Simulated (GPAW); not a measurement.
# As: what the settings do to the optical spectrum

Aim: to see which settings the spectrum of As depends on, and what each costs. The cell comes from an older database entry, whose edges can differ from later determinations, mostly by under a per cent.

Calculated with GPAW 26.7.0; DFT, PBE, plane-wave PAW (GPAW data sets), scalar-relativistic, RPA, optical limit.

The database entry behind the starting cell differs from later determinations by our own check (old inner coordinate), so it need not match the best structure at ambient conditions.

**1. Set-up**

It takes space group R-3m (No. 166, trigonal). Conventional cell: a = 3.762 Å, b = 3.762 Å, c = 10.542 Å, α = 90.00°, β = 90.00°, γ = 120.00°. Nearest to As lie 3 As at 2.51 Å.

Coordinates:

```cif
data_structure
_symmetry_space_group_name_H-M 'R-3m:H'
_symmetry_Int_Tables_number 166
_cell_length_a 3.7616
_cell_length_b 3.7616
_cell_length_c 10.5422
_cell_angle_alpha 90.000
_cell_angle_beta 90.000
_cell_angle_gamma 120.000
_cell_volume 129.18
loop_
_atom_site_label
_atom_site_type_symbol
_atom_site_symmetry_multiplicity
_atom_site_Wyckoff_symbol
_atom_site_fract_x
_atom_site_fract_y
_atom_site_fract_z
_atom_site_occupancy
As1 As 6 c 0.33333 0.66667 0.89267 1
```

**2. Ground state**

First the ground state: is it a metal or has it a gap?

This step: DFT, PBE, plane-wave PAW (GPAW data sets), scalar-relativistic, ground state (GPAW 26.7.0).

The input, gs.py:

```python
from ase import Atoms
from ase.dft.bandgap import bandgap
from gpaw import GPAW, PW, FermiDirac

atoms = Atoms(['As', 'As'],
              cell=[[1.880796898681, 1.085878595728, 3.514061994505],
                    [-1.880796898681, 1.085878595728, 3.514061994505],
                    [0.000000000000, -2.171757191505, 3.514061994490]],
              scaled_positions=[[0.226000000000, 0.226000000000, 0.226000000000],
                                [0.774000000000, 0.774000000000, 0.774000000000]],
              pbc=[True, True, True])
atoms.calc = GPAW(mode=PW(450), xc='PBE', kpts={'size': (7, 7, 7), 'gamma': True},
                  occupations=FermiDirac(0.05), maxiter=150, txt='gs.txt')
print('energy (eV)', atoms.get_potential_energy())
print('Fermi level (eV)', atoms.calc.get_fermi_level())
print('valence electrons', atoms.calc.get_number_of_electrons())
print('gap (eV)', bandgap(atoms.calc, output=None)[0])
print('direct gap (eV)', bandgap(atoms.calc, direct=True, output=None)[0])
atoms.calc.write('gs.gpw')
```

Launch:

```
OMP_NUM_THREADS=1 python gs.py
```

Numbers of over 12 decimals in the logs are rounded to 6 here.

The program printed:

```text
__  _  _
 | _ |_)|_||  |
 |__||  | ||/\| - 26.7.0

Versions:
  Python: 3.12.14
  ASE:    3.29.0
  Numpy:  2.5.5
  Scipy:  1.18.1
  Libxc:  7.0.0

Input parameters:
  mode=PW(ecut=450.000000),
  kpts=MonkhorstPack(size=(7, 7, 7), gamma=True),
  maxiter=150,
  occupations=Occupations(name='fermi-dirac', width=0.05, fixmagmom=False),
  xc=XC(name='PBE')

Diagonalizing LCAO Hamiltonian
Converting LCAO to pw mode

       As
[...]
| band index |      eig [eV] | occ [0-2] |
|          0 |        -8.059 |     2.000 |
|          1 |         1.220 |     2.000 |
|          2 |         4.529 |     2.000 |
[...]
|          6 |         9.917 |     0.000 |
|          7 |         9.917 |     0.000 |

No gap
No difference between direct/indirect transitions

--- standard output ---
energy (eV) -9.325058
Fermi level (eV) 7.031188
valence electrons 10.0
gap (eV) 0.0
direct gap (eV) 0.0
[key lines of the parts left out:]
Converged in 7 steps
Free energy:      -9.326290
dipole moment: (-0.000000, 0.000000, -0.000024)  # |e|*Ang
```

Run time: 8 s. Hardware: 1 thread of Intel Xeon Platinum 8375C at 2.90GHz (Ice Lake), shared host; peak memory 0.14 GiB.

Numbers from this step:

```
energy       : -9.325 eV
Fermi energy : 7.031 eV
electrons    : 10
```

There are states at the Fermi level within the smearing, so the occupations stay smeared and the carriers get a Drude term.

**3. Bands for the response**

At the fixed density, many empty bands are solved on the mesh of the response, since the spectrum sums over them.

This step: DFT, PBE, plane-wave PAW (GPAW data sets), scalar-relativistic, bands at fixed density (GPAW 26.7.0).

The input, nscf.py:

```python
from ase.dft.bandgap import bandgap
from gpaw import GPAW, FermiDirac

calc = GPAW('gs.gpw').fixed_density(kpts={'size': (16, 16, 16), 'gamma': True}, nbands=34, convergence={'bands': 28},
                                    occupations=FermiDirac(0.05), txt='nscf.txt')
print('gap (eV)', bandgap(calc, output=None)[0])
print('direct gap (eV)', bandgap(calc, direct=True, output=None)[0])
print('top band over the Fermi level (eV)', min(calc.get_eigenvalues(kpt=k)[27] for k in range(len(calc.get_ibz_k_points()))) - calc.get_fermi_level())
calc.write('full.gpw', mode='all')
```

Launch:

```
OMP_NUM_THREADS=1 python nscf.py
```

The program printed:

```text
Diagonalizing LCAO Hamiltonian
Converting LCAO to pw mode
convergence criteria:
- Maximum integral of absolute [eigenst]ate change: 4e-08 eV^2 / valence electron
maximum number of iterations: 150

SCF iterations
|iter     |      energy | eigst |  dens |
|iter:   1||             | +3.44 |       |
|iter:   2||             | +1.82 |       |
|iter:   3||             | -0.10 |       |
[...]
|iter:   9||             | -6.45 |       |
|iter:  10||             | -7.10 |       |
|iter:  11||             | -7.64c|       |
SCF steps: 11
  __  _  _
 | _ |_)|_||  |
 |__||  | ||/\| - 26.7.0

Versions:
  Python: 3.12.14
  ASE:    3.29.0
  Numpy:  2.5.5
  Scipy:  1.18.1
  Libxc:  7.0.0

Input parameters:
  mode=PW(ecut=450.000000),
  convergence={'bands': 28},
  gpts=array([21, 21, 21]),
  kpts=MonkhorstPack(size=(16, 16, 16), gamma=True),
  maxiter=150,
  nbands=34,
  occupations=Occupations(name='fermi-dirac', width=0.05, fixmagmom=False),
  parallel={},
  xc=XC(name='PBE')

--- standard output ---
gap (eV) 0.0
direct gap (eV) 0.0
top band over the Fermi level (eV) 27.927047
```

Wall time 5.1 min (1 thread); peak memory 0.42 GiB.

**4. Dielectric function, RPA**

Local fields let the induced charge screen the field inside the cell, which as a rule lowers ε, most along directions where the density is uneven.

This step: DFT, PBE, plane-wave PAW (GPAW data sets), scalar-relativistic, RPA, optical limit (GPAW 26.7.0).

The input, df.py:

```python
from gpaw.response.df import DielectricFunction

df = DielectricFunction('full.gpw', frequencies={'type': 'nonlinear', 'domega0': 0.03, 'omega2': 8},
                        ecut=30,
                        eta=0.2,
                        nbands=28,
                        rate=0.2,
                        txt='df.txt')
for direction in ['x', 'z']:
    df.get_dielectric_function(xc='RPA', direction=direction, filename=f'df_{direction}.csv')
```

Launch:

```
OMP_NUM_THREADS=1 python df.py
```

The program printed:

```text
Using integrator: PointIntegrator
NonLinearFrequencyDescriptor(from 0.000 to 48.339 eV, 461 points)
Nonperiodic BCs:  [False False False]
Using integrator: PointIntegrator
NonLinearFrequencyDescriptor(from 0.000 to 48.339 eV, 461 points)
Nonperiodic BCs:  [False False False]
Using integrator: PointIntegrator

Calculating chi0 body with:
    Ground state adapter containing:
    Number of spins: 1
    Number of kpoints: 4096
    Number of irreducible kpoints: 417
    Number of completely occupied states: 4
    Number of partially occupied states: 7

[...]
Integral kind: spectral function wings

Calculating drude chi0 with:
    Number of frequency points:461
    Plasma frequency decay rate: 0.2 eV

    Ground state adapter containing:
    Number of spins: 1
    Number of kpoints: 4096
    Number of irreducible kpoints: 417
    Number of completely occupied states: 4
    Number of partially occupied states: 7

Symmetries of q_c:
    Direct symmetries (Uq -> q): 12
    Indirect symmetries (TUq -> q): 0
In total 12 allowed symmetries.

417 groups of equivalent kpoints. 89.8193359375% reduction.

Integral kind: intraband
Plasma frequency:
[[4.07-0.j 0.  -0.j 0.  +0.j]
 [0.  -0.j 4.07-0.j 0.  -0.j]
 [0.  +0.j 0.  -0.j 2.67-0.j]]
```

Run time: 65 s. Hardware: 1 thread; peak memory 0.21 GiB.

Read-outs, printed or worked out from the files:

* main peak of the optical conductivity above 1 eV, first axis: 3.131 eV
* centre of weight of the strongest loss peak in the window: 19.03 eV

The Im ε has structure finer than the step of the table below, so its rows give means over 1 eV, whole bins alone (the curve runs from 0.619 to 25.0 eV). Peaks (eV: height): E ∥ z 0.9: 25.4, 3.1: 29.3.

Table of Im ε by photon energy; means over each step:

```
photon energy (eV)  E ∥ x  E ∥ z
                 2   29.8   13.8
                 3   23.5   24.9
                 4   12.6   14.0
                 5   8.50   7.55
                 6   6.02   4.80
                 7   2.75   2.88
                 8   2.01   2.86
                 9   2.18   2.84
                10   1.62   2.15
                11   1.14   1.59
                12  0.891   1.26
                13  0.681   1.16
                14  0.527  0.939
                15  0.474  0.754
                16  0.418  0.603
                17  0.393  0.522
                18  0.424  0.440
                19  0.360  0.337
                20  0.305  0.293
                21  0.268  0.268
                22  0.187  0.222
                23  0.151  0.199
                24  0.123  0.164
```

**5. Broadening, 0.5 eV**

Only the lines' width or shape changes, not the transitions.

The input, df.py:

```python
from gpaw.response.df import DielectricFunction

df = DielectricFunction('full.gpw', frequencies={'type': 'nonlinear', 'domega0': 0.03, 'omega2': 8},
                        ecut=30,
                        eta=0.5,
                        nbands=28,
                        rate=0.2,
                        txt='df.txt')
for direction in ['x']:
    df.get_dielectric_function(xc='RPA', direction=direction, filename=f'df_{direction}.csv')
```

Launch:

```
OMP_NUM_THREADS=1 python df.py
```

The program printed:

```text
Using integrator: PointIntegrator
NonLinearFrequencyDescriptor(from 0.000 to 48.339 eV, 461 points)
Nonperiodic BCs:  [False False False]
Using integrator: PointIntegrator
NonLinearFrequencyDescriptor(from 0.000 to 48.339 eV, 461 points)
Nonperiodic BCs:  [False False False]
Using integrator: PointIntegrator

Calculating chi0 body with:
    Ground state adapter containing:
    Number of spins: 1
    Number of kpoints: 4096
    Number of irreducible kpoints: 417
    Number of completely occupied states: 4
    Number of partially occupied states: 7

[...]
Integral kind: spectral function wings

Calculating drude chi0 with:
    Number of frequency points:461
    Plasma frequency decay rate: 0.2 eV

    Ground state adapter containing:
    Number of spins: 1
    Number of kpoints: 4096
    Number of irreducible kpoints: 417
    Number of completely occupied states: 4
    Number of partially occupied states: 7

Symmetries of q_c:
    Direct symmetries (Uq -> q): 12
    Indirect symmetries (TUq -> q): 0
In total 12 allowed symmetries.

417 groups of equivalent kpoints. 89.8193359375% reduction.

Integral kind: intraband
Plasma frequency:
[[4.07-0.j 0.  -0.j 0.  +0.j]
 [0.  -0.j 4.07-0.j 0.  -0.j]
 [0.  +0.j 0.  -0.j 2.67-0.j]]
```

Run time: 54 s. Hardware: 1 thread; peak memory 0.21 GiB.

Numbers from this step:

| Quantity | Value |
| --- | --- |
| main peak of the optical conductivity above 1 eV, first axis | 3.037 eV |
| centre of weight of the strongest loss peak in the window | 19.01 eV |

The runs together. Table of Im ε by photon energy; read off at these points:

```
photon energy (eV)  base run  broadening, 0.5 eV
               1.0      50.4                36.8
               1.5      32.7                29.8
               2.0      30.5                26.5
               2.5      26.5                23.9
               3.0      23.7                21.0
               3.5      18.5                16.9
               4.0      11.9                12.5
               4.5      9.50                9.91
               5.0      8.69                8.56
               5.5      7.91                7.49
               6.0      5.97                5.97
               6.5      3.79                4.34
               7.0      2.77                3.24
               7.5      1.96                2.55
               8.0      1.94                2.32
               8.5      2.26                2.32
               9.0      2.29                2.22
               9.5      1.89                1.96
              10.0      1.59                1.70
              10.5      1.35                1.45
              11.0      1.12                1.24
              11.5     0.989                1.09
              12.0     0.895               0.971
              12.5     0.789               0.859
              13.0     0.682               0.753
              13.5     0.573               0.658
              14.0     0.521               0.596
              14.5     0.515               0.560
              15.0     0.464               0.521
              15.5     0.449               0.490
              16.0     0.416               0.459
              16.5     0.398               0.437
              17.0     0.383               0.425
              17.5     0.409               0.429
              18.0     0.431               0.431
              18.5     0.401               0.410
              19.0     0.356               0.375
              19.5     0.329               0.347
              20.0     0.306               0.321
              20.5     0.291               0.301
              21.0     0.275               0.278
              21.5     0.225               0.242
              22.0     0.184               0.208
              22.5     0.165               0.186
              23.0     0.152               0.169
              23.5     0.133               0.153
              24.0     0.123               0.140
              24.5     0.115               0.130
```

The conductivity's main peak above 1 eV goes from 3.13 to 3.04 eV and the centre of weight of the strongest loss peak stays at 19.0 eV, at about the same cost with the bands' step included (this step alone took 54 s, against 65 s). The two runs hold different numbers of directions, so their times don't compare closely.

**6. Local-field cutoff, 15 eV**

Local fields come from the short-wavelength part of the response; the cutoff sets how many plane waves describe it.

The input, df.py:

```python
from gpaw.response.df import DielectricFunction

df = DielectricFunction('full.gpw', frequencies={'type': 'nonlinear', 'domega0': 0.03, 'omega2': 8},
                        ecut=15,
                        eta=0.2,
                        nbands=28,
                        rate=0.2,
                        txt='df.txt')
for direction in ['z']:
    df.get_dielectric_function(xc='RPA', direction=direction, filename=f'df_{direction}.csv')
```

Launch:

```
OMP_NUM_THREADS=1 python df.py
```

The program printed:

```text
Using integrator: PointIntegrator
NonLinearFrequencyDescriptor(from 0.000 to 48.339 eV, 461 points)
Nonperiodic BCs:  [False False False]
Using integrator: PointIntegrator
NonLinearFrequencyDescriptor(from 0.000 to 48.339 eV, 461 points)
Nonperiodic BCs:  [False False False]
Using integrator: PointIntegrator

Calculating chi0 body with:
    Ground state adapter containing:
    Number of spins: 1
    Number of kpoints: 4096
    Number of irreducible kpoints: 417
    Number of completely occupied states: 4
    Number of partially occupied states: 7

[...]
Integral kind: spectral function wings

Calculating drude chi0 with:
    Number of frequency points:461
    Plasma frequency decay rate: 0.2 eV

    Ground state adapter containing:
    Number of spins: 1
    Number of kpoints: 4096
    Number of irreducible kpoints: 417
    Number of completely occupied states: 4
    Number of partially occupied states: 7

Symmetries of q_c:
    Direct symmetries (Uq -> q): 12
    Indirect symmetries (TUq -> q): 0
In total 12 allowed symmetries.

417 groups of equivalent kpoints. 89.8193359375% reduction.

Integral kind: intraband
Plasma frequency:
[[4.07-0.j 0.  -0.j 0.  +0.j]
 [0.  +0.j 4.07-0.j 0.  -0.j]
 [0.  +0.j 0.  -0.j 2.67-0.j]]
```

The job ended after 47 s (1 thread; peak memory 0.2 GiB).

Read-outs, printed or worked out from the files:

```
centre of weight of the main loss peak, E along z   : 19.46 eV
main peak of the conductivity above 1 eV, E along z : 3.179 eV
```

The local-field cutoff is low, so local fields may not be converged.

The Im ε has structure finer than the step of the table below, so its rows give means over 0.5 eV, whole bins alone (the curve runs from 0.619 to 25.0 eV). Peaks (eV: height): base run 0.94: 25.4, 3.14: 29.3; local-field cutoff, 15 eV 0.91: 26.9, 3.14: 29.9.

The runs together. Table of Im ε by photon energy; means over each step:

```
photon energy (eV)  base run  local-field cutoff, 15 eV
               1.0      22.2                       23.4
               1.5      12.2                       12.9
               2.0      13.6                       14.5
               2.5      18.8                       19.6
               3.0      27.0                       27.6
               3.5      22.2                       22.2
               4.0      13.3                       13.3
               4.5      9.62                       9.75
               5.0      7.43                       7.79
               5.5      6.09                       6.47
               6.0      4.79                       5.11
               6.5      3.55                       3.82
               7.0      2.88                       3.19
               7.5      2.40                       2.90
               8.0      2.96                       3.95
               8.5      3.10                       3.93
               9.0      2.90                       3.34
               9.5      2.45                       2.68
              10.0      2.15                       2.28
              10.5      1.85                       1.92
              11.0      1.60                       1.62
              11.5      1.38                       1.41
              12.0      1.27                       1.28
              12.5      1.18                       1.19
              13.0      1.17                       1.11
              13.5      1.06                      0.957
              14.0     0.932                      0.875
              14.5     0.859                      0.830
              15.0     0.746                      0.703
              15.5     0.657                      0.617
              16.0     0.611                      0.570
              16.5     0.536                      0.503
              17.0     0.515                      0.454
              17.5     0.523                      0.383
              18.0     0.436                      0.303
              18.5     0.367                      0.261
              19.0     0.333                      0.248
              19.5     0.320                      0.232
              20.0     0.291                      0.211
              20.5     0.278                      0.197
              21.0     0.269                      0.181
              21.5     0.248                      0.167
              22.0     0.221                      0.156
              22.5     0.207                      0.149
              23.0     0.203                      0.144
              23.5     0.179                      0.131
              24.0     0.163                      0.123
              24.5     0.153                      0.117
```

[end of part 1 of 2]

[Machine, clock and banner lines and Python warnings are left out of the logs.]

[Logs are printed without paths, hosts, clocks, repeated set-up lines and the standing remarks that a program may print on its own settings, such as how far it seeks lower states.]

[Hosts, paths, dates, database ids (printed as entryN), source tags and the programs' standing remarks are cut or masked in the printed files.]
